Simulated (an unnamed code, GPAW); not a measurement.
# PtSeS (model structure): second-harmonic generation and kin

Aim: the second-order susceptibility of PtSeS (model structure), which has no centre of inversion. The structure is a model built here, which may or may not match a known phase. The cell is first relaxed with the unnamed code.

Method: DFT, LDA, plane-wave PAW (GPAW data sets), scalar-relativistic, independent-particle second-harmonic generation, in GPAW 26.7.0.

### Step 1. Starting point

The cell holds 3 atoms: 1 Pt, 1 Se and 1 S. Its edges and angles: a = 3.590 Å, b = 3.590 Å, c = 28.680 Å, α = 90.0°, β = 90.0°, γ = 120.0°. The Se of the upper face replaced by S in a single layer of PtSe2. Vacuum lies along c. The height across the vacuum is the one that the program set for its solve, not the one typed.

### Step 2. Relaxation

The structure was built or cut out here, so it is relaxed before any spectrum is computed.

This step: DFT, LDA, plane-wave PAW, default files, scalar-relativistic, relaxation (unnamed code).

Input file input.yaml:

```yaml
crystal:
  lattice:
    - [3.59029255, 0.0, 0.0]
    - [-1.79514628, 3.10928455, 0.0]
    - [0.0, 0.0, 18.531]
  atoms:
    - { symbol: Pt, position: [0.33333333, 0.66666667, 0.5] }
    - { symbol: Se, position: [0.66666667, 0.33333333, 0.43416097] }
    - { symbol: S, position: [0.0, 0.0, 0.56583903] }
  periodic: [true, true, false]
kpoints:
  mp_grid: { grid: [7, 7, 1] }
scf:
  occupations: { method: fermi_dirac, width: 0.05 }
hamiltonian:
  xc: lda
output:
  forces: true
  stress: true
  write_density: true
  write_potential: true
  elf: true
  volumetric_format: npy
relax:
  f_tol: 0.02
  max_steps: 50
  cell: {}
```

Run with:

```sh
$ dft run input.yaml --threads 1 --pin off --max-ram 4096MiB --backend cpu --events-out ev --progress --plain --runs-dir out
```

Numbers of over 12 decimals in the logs are rounded to 6 here.

Output:

```text
[...]
F+E_penalty+E_count = -18498.78517228 eV   max|allowed force component| = 7.167e-3 eV/Å   (the final SCF, on the basis selected at the relaxed cell)
  cell:  # Å, volume = 320.0917 Å³
    - [3.589884, 2.8864228111089084e-9, 0]
    - [-1.794942, 3.108931, 0]
    - [0, 0, 28.680252]
  atoms:
    - { symbol: Pt, position: [0.333333, 0.666667, 0.324643] }
    - { symbol: Se, position: [0.666667, 0.333333, 0.278516] }
    - { symbol: S, position: [0, 0, 0.366028] }
[key lines of the parts left out:]
SCF converged after 7 iterations
Free energy (F): -18498.785172 eV
Fermi energy:    -5.345513 eV
P = ½ c Tr σ = 0.0031 N/m
```

It took 32 s on 1 thread of Arm Neoverse V2, shared host; peak memory 0.43 GiB.

With the open boundary the program solves in a cell lengthened to 28.7 Å along the normal; volumes below are of that cell.

Step by step:

```tsv
step	energy less that of the first step (eV)	largest force component (eV/Å)	volume (Å³)
1	0.0000	1.3523	320.16
2	-0.0550	0.3636	320.46
3	-0.0612	0.1327	320.46
4	-0.0619	0.0070	320.09
5*	-0.0619	0.0072	320.09
```

Relaxation steps marked * repeat the geometry before them on a plane-wave basis chosen anew for their cell, so energy and pressure can jump there.

The run keeps the 6 symmetry operations that it works with, so distortions that break them were not tested.

```tsv
cell as run	before	after	change
a (Å)	3.590	3.590	-0.0 %
b (Å)	3.590	3.590	-0.0 %
```

The atoms that moved most (Å, along periodic axes as changes of fractional coordinates times the final cell, across vacuum about the mean position):

```tsv
atom	dx	dy	dz	length
Se2	0.000	0.000	-0.058	0.058
Pt1	0.000	0.000	0.045	0.045
S3	0.000	0.000	0.012	0.012
```

Final coordinates:

```cif
data_structure
_symmetry_space_group_name_H-M 'P 1'
_symmetry_Int_Tables_number 1
_cell_length_a 3.5899
_cell_length_b 3.5899
_cell_length_c 28.6803
_cell_angle_alpha 90.000
_cell_angle_beta 90.000
_cell_angle_gamma 120.000
_cell_volume 320.09
loop_
_atom_site_label
_atom_site_type_symbol
_atom_site_fract_x
_atom_site_fract_y
_atom_site_fract_z
_atom_site_occupancy
Pt1 Pt 0.33333 0.66667 0.32464 1
Se2 Se 0.66667 0.33333 0.27852 1
S3 S 0.00000 0.00000 0.36603 1
```

The relaxation ends with a largest force component of 0.0072 eV/Å.

### Step 3. Ground state

First the ground state: is it a metal or has it a gap?

This step: DFT, LDA, plane-wave PAW (GPAW data sets), scalar-relativistic, ground state (GPAW 26.7.0).

The cell differs from the one that the last finished run ended in (c 28.680 → 18.531 Å).

Input file gs.py:

```python
from ase import Atoms
from ase.dft.bandgap import bandgap
from gpaw import GPAW, PW, FermiDirac

atoms = Atoms(['Pt', 'Se', 'S'],
              cell=[[3.58988399, 0.00000000, 0.00000000],
                    [-1.79494200, 3.10893073, 0.00000000],
                    [0.00000000, 0.00000000, 18.53100000]],
              scaled_positions=[[0.33333333, 0.66666667, 0.50366969],
                                [0.66666667, 0.33333333, 0.43227922],
                                [0.00000000, 0.00000000, 0.56772078]],
              pbc=[True, True, False])
atoms.calc = GPAW(mode=PW(450), xc='LDA', kpts={'size': (7, 7, 1), 'gamma': True},
                  occupations=FermiDirac(0.05), maxiter=150, txt='gs.txt')
print('energy (eV)', atoms.get_potential_energy())
print('Fermi level (eV)', atoms.calc.get_fermi_level())
print('valence electrons', atoms.calc.get_number_of_electrons())
print('gap (eV)', bandgap(atoms.calc, output=None)[0])
print('direct gap (eV)', bandgap(atoms.calc, direct=True, output=None)[0])
atoms.calc.write('gs.gpw')
```

Run with:

```sh
$ OMP_NUM_THREADS=1 python gs.py
```

Output:

```text
__  _  _
 | _ |_)|_||  |
 |__||  | ||/\| - 26.7.0

Versions:
  Python: 3.12.14
  ASE:    3.29.0
  Numpy:  2.5.5
  Scipy:  1.18.1
  Libxc:  7.0.0

Input parameters:
  mode=PW(ecut=450.000000),
  kpts=MonkhorstPack(size=(7, 7, 1), gamma=True),
  maxiter=150,
  occupations=Occupations(name='fermi-dirac', width=0.05, fixmagmom=False),
  xc=XC(name='LDA')

Diagonalizing LCAO Hamiltonian
Converting LCAO to pw mode

[...]
|         18 |         3.424 |     0.000 |
|         19 |         3.635 |     0.000 |

Gap: 1.618 eV
Transition (v -> c):
  (s=0, k=3, n=13, [0.14, 0.14, 0.00]) -> (s=0, k=8, n=14, [0.29, 0.29, 0.00])
Direct/indirect transitions are different
Direct gap: 1.807 eV
Transition at: (s=0, k=5, n=13, [0.29, -0.14, 0.00])
vacuum-level: 3.610  # V

--- standard output ---
energy (eV) -17.712130
Fermi level (eV) -1.748252
valence electrons 28.0
gap (eV) 1.618182
direct gap (eV) 1.806687
[key lines of the parts left out:]
Converged in 14 steps
Free energy:     -17.712130
dipole moment: (-6.047523, -9.792460, -0.057026)  # |e|*Ang
```

Numbers from this step:

| Property | Result |
| --- | --- |
| energy | -17.71 eV |
| Fermi energy | -1.748 eV |
| gap on the k-mesh | 1.618 eV |
| direct gap on the mesh | 1.807 eV |
| electrons | 28 |

There is a gap, 1.62 eV on this mesh (points off the mesh can give less).

### Step 4. Momentum matrix elements

First the matrix elements, on the mesh without point-group folding.

This step: DFT, LDA, plane-wave PAW (GPAW data sets), scalar-relativistic, bands at fixed density, momentum matrix elements (GPAW 26.7.0).

Input file nlo.py:

```python
from ase.dft.bandgap import bandgap
from gpaw import GPAW, FermiDirac
from gpaw.nlopt.matrixel import make_nlodata

calc = GPAW('gs.gpw').fixed_density(kpts={'size': (18, 18, 1), 'gamma': True}, nbands=33, convergence={'bands': 27},
                                    occupations=FermiDirac(0.001), symmetry={'point_group': False, 'time_reversal': True}, txt='nlo.txt')
print('gap (eV)', bandgap(calc, output=None)[0])
print('direct gap (eV)', bandgap(calc, direct=True, output=None)[0])
calc.write('nlo.gpw', mode='all')
make_nlodata('nlo.gpw', ni=2, nf=27).write('mml.npz')
```

Run with:

```sh
$ OMP_NUM_THREADS=1 python nlo.py
```

Output:

```text
Diagonalizing LCAO Hamiltonian
Converting LCAO to pw mode
convergence criteria:
- Maximum integral of absolute [eigenst]ate change: 4e-08 eV^2 / valence electron
maximum number of iterations: 150

SCF iterations
|iter     |      energy | eigst |  dens |
|iter:   1||             | +2.51 |       |
|iter:   2||             | +0.97 |       |
|iter:   3||             | -0.35 |       |
[...]
|iter:   9||             | -6.69 |       |
|iter:  10||             | -7.36 |       |
|iter:  11||             | -7.79c|       |
SCF steps: 11
  __  _  _
 | _ |_)|_||  |
[...]
--------------------------------------------------------------------
Compute the momentum matrix elements:         8.551     0.005   0.1% |
 Contribution from PAW corrections:           1.284     1.284  15.0% |-----|
 Contribution from pseudo wave functions:     7.262     7.262  84.9% |---------------------------------|
Get energies and fermi levels:                0.000     0.000   0.0% |
Other:                                        0.000     0.000   0.0% |
--------------------------------------------------------------------
Total:                                                  8.552 100.0%
```

This step gave:

* direct gap on the mesh: 1.606 eV

### Step 5. Second-harmonic generation

χ(2) couples two photons to one and vanishes in a crystal with a centre of inversion.

This step: DFT, LDA, plane-wave PAW (GPAW data sets), scalar-relativistic, independent-particle second-harmonic generation (GPAW 26.7.0).

Input file shg.py:

```python
import numpy as np
from gpaw.mpi import world
from gpaw.nlopt.basic import NLOData
from gpaw.nlopt.shg import get_shg

nlodata = NLOData.load('mml.npz', comm=world)
w = np.linspace(0.05, 6, 121)
for pol in ['xxy', 'xxz', 'zxx', 'zzz']:
    x = get_shg(nlodata, freqs=w, eta=0.05, pol=pol, eshift=0.5, gauge='lg', out_name=f'shg_{pol}.npy')
    np.savetxt(f'shg_{pol}.txt', np.c_[w, x[1].real * 1e12, x[1].imag * 1e12], fmt='%.5g', header='eV, Re and Im chi(2) in pm/V')
```

Run with:

```sh
$ OMP_NUM_THREADS=1 python shg.py
```

Output:

```text

--- standard output ---
Calculating SHG spectrum (in 1 cores).
Calculation in the lg gauge for element xxy.
[...]
```

This step gave:

| Item | Value |
| --- | --- |
| largest chi(2) component at low energy | 42.26 nm pm/V |
| largest chi(2) at a resonance | 535.7 nm pm/V |

The |χ(2)(−2ω;ω,ω)| by pump photon energy; values in nm pm/V:

```tsv
pump photon energy (eV)	xxy	xxz	zxx	zzz
0.25	27.0	44.9	26.4	2.12
0.50	33.0	55.5	32.4	2.45
0.75	47.2	86.4	48.2	3.36
1.00	96.1	254	102	7.25
1.25	424	253	411	16.8
1.50	253	133	231	27.1
1.75	161	141	203	24.1
2.00	165	183	102	23.8
2.25	102	158	220	50.5
2.50	108	157	94.1	12.8
2.75	195	126	111	61.4
3.00	142	118	96.3	79.9
3.25	66.2	84.8	405	68.1
3.50	294	142	145	160
3.75	177	61.1	234	110
4.00	36.7	78.7	38.6	40.2
4.25	134	80.8	59.1	40.9
4.50	36.6	55.4	82.8	25.4
4.75	20.9	14.6	35.4	44.6
5.00	13.6	19.5	46.2	8.29
5.25	13.2	16.3	31.9	15.8
5.50	30.4	46.1	6.03	15.5
5.75	8.75	29.8	13.5	26.4
6.00	23.8	16.9	45.5	35.9
```

### Step 6. Scissors in SHG of 1.5 eV

A scissors shift moves all empty bands up rigidly, as a cheap stand-in for the quasiparticle correction.

Input file shg.py:

```python
import numpy as np
from gpaw.mpi import world
from gpaw.nlopt.basic import NLOData
from gpaw.nlopt.shg import get_shg

nlodata = NLOData.load('mml.npz', comm=world)
w = np.linspace(0.05, 6, 121)
for pol in ['xxy', 'xxz']:
    x = get_shg(nlodata, freqs=w, eta=0.05, pol=pol, eshift=1.5, gauge='lg', out_name=f'shg_{pol}.npy')
    np.savetxt(f'shg_{pol}.txt', np.c_[w, x[1].real * 1e12, x[1].imag * 1e12], fmt='%.5g', header='eV, Re and Im chi(2) in pm/V')
```

Run with:

```sh
$ OMP_NUM_THREADS=1 python shg.py
```

Output:

```text

--- standard output ---
Calculating SHG spectrum (in 1 cores).
Calculation in the lg gauge for element xxy.
[...]
```

Read-outs, printed or worked out from the files:

| Item | Value |
| --- | --- |
| largest chi(2) component at low energy | 20.05 nm pm/V |
| largest chi(2) at a resonance | 306.0 nm pm/V |

The |χ(2)(−2ω;ω,ω)| by pump photon energy; values in nm pm/V:

```tsv
pump photon energy (eV)	xxy	xxz
0.25	11.9	20.6
0.50	13.2	22.7
0.75	15.9	26.9
1.00	21.1	35.7
1.25	32.1	57.8
1.50	68.6	171
1.75	274	169
2.00	156	78.0
2.25	105	75.6
2.50	105	69.7
2.75	69.5	60.4
3.00	106	104
3.25	110	141
3.50	223	153
3.75	114	73.5
4.00	99.0	74.0
4.25	169	117
4.50	169	126
4.75	69.3	38.8
5.00	57.3	70.8
5.25	14.2	40.6
5.50	6.12	40.4
5.75	16.7	11.9
6.00	18.2	27.2
```

The low-energy χ(2) xxz goes from 42.3 to 20.0 nm pm/V.

### Step 7. Summary of results

```json
{
  "largest chi(2) component at low energy (second-harmonic generation, xxz, scissors 0.5 eV)": "42.3 nm pm/V",
  "largest chi(2) component at low energy (scissors in SHG of 1.5 eV, xxz)": "20.0 nm pm/V"
}
```

In words: χ(2) at low energy, read on the largest component that both runs hold, moves in “scissors in SHG of 1.5 eV” (-53 %). The largest component at low energy is 42.3 nm pm/V with a scissors shift of 0.5 eV; the highest resonance of the components run reaches 536 nm pm/V on the program's fine grid, a height that hangs on mesh and broadening. Heights and fine structure depend on the k-mesh and the broadening typed. These are independent-particle sums without local fields or excitons; the scissors shift is typed, and χ(2) falls as the gap grows. The scripts print values over the cell's volume; the tables give them times the cell height, 1.85 nm. Far below the gap xxz and zxx should agree (Kleinman symmetry); they don't here, so these values are doubtful. Spin-orbit coupling is left out although heavy atoms are present. Besides steps told in other documents, this task had 1 run with a known fault of program or setting; those not told in a step above aren't shown.

[Machine, clock and banner lines and Python warnings are left out of the logs.]

[Logs are printed without paths, hosts, clocks, repeated set-up lines and the standing remarks that a program may print on its own settings, such as how far it seeks lower states.]

[Hosts, paths, dates, database ids (printed as entryN), source tags and the programs' standing remarks are cut or masked in the printed files.]
